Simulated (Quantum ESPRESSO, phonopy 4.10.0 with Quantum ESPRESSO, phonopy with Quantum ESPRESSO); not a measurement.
## KCl: heat capacity C_V against temperature, fitted and tested on a withheld row

System: KCl, 1 K and 1 Cl in the cell, space group Pm-3m. Cell as run: a = 3.635, b = 3.635, c = 3.635 Å, angles 90.0, 90.0, 90.0°, 2 atoms.

Method: DFT LDA, scalar-relativistic, plane waves, PseudoDojo norm-conserving pseudopotentials (phonopy 4.10.0 with Quantum ESPRESSO 7.5). Settings shared by all rows: cutoff 72 Ry, 3×3×3 k-mesh, fixed occupations, 2×2×2 supercell, displacement 0.01 Å, n displaced cells 2, LO-TO term on. These are harmonic frequencies at zero temperature: anharmonic shifts and linewidths and thermal expansion are left out. The q mesh stands for a supercell only 7.3 Å across, so branches between the solved wavevectors are rough. The structure comes from a database and need not be the phase that is stable at ambient conditions.

Harmonic thermodynamic functions per atom, summed over the density of states scaled to three modes an atom; melting is ignored.

The table, with one value held back:

| temperature (K) | heat capacity C_V (J/mol-atom/K) |
| --- | --- |
| 0 | 0.00 |
| 50 | 10.26 |
| 100 | 19.20 |
| 200 | 23.28 |
| 300 | 24.18 |
| 400 | 24.51 |
| 500 | 24.67 |
| 600 | 24.75 |
| 700 | 24.80 |
| 800 | 24.84 |
| 900 | 24.86 |
| 1000 | ? |

**Question.** Choose a law, fit it, and give the withheld heat capacity C_V (temperature = 1000 K).

**Law.** At high temperature the harmonic heat capacity approaches 3R as C_V = 3R (1 − Θ²/20T² + b/T⁴), a parabola in 1/T², with Θ the second-moment Debye temperature. Only rows above 0.85 × 3R are used. In symbols, C_V = c0 + c1 w + c2 w², w = 10⁴/T², with heat capacity C_V in J/mol-atom/K.

**Fit.** Least squares on 8 rows gives c0 = 24.9475, c1 = -7.0945 and c2 = 1.6968.

```
temperature (K)         w  computed     fit  computed − fit
            200      0.25     23.28  23.280           0.000
            300   0.11111     24.18  24.180           0.000
            400    0.0625     24.51  24.511          -0.001
            500      0.04     24.67  24.666           0.004
            600  0.027778     24.75  24.752          -0.002
            700  0.020408     24.80  24.803          -0.003
            800  0.015625     24.84  24.837           0.003
            900  0.012346     24.86  24.860           0.000
```

The intercept, 24.95, stands against 3R = 24.94 J/(mol K). From the linear term, Θ = √(−20 × 10⁴ c1 / c0) = 238 K.

**Prediction.** At temperature = 1000 K, w = 0.01, so the law predicts 24.877 J/mol-atom/K. The computed value is 24.87 J/mol-atom/K, within one unit of its last digit of the prediction. The row lies beyond the fitted rows, so this is an extrapolation. The miss is of the size of the rounding of the printed values.

[Host names and launcher messages were left out of these logs when they were recorded.]

[Logs are printed without paths, hosts, clocks, repeated set-up lines and the standing remarks that a program may print on its own settings, such as how far it seeks lower states.]

[Hosts, paths, dates, database ids (printed as entryN), source tags and the programs' standing remarks are cut or masked in the printed files.]
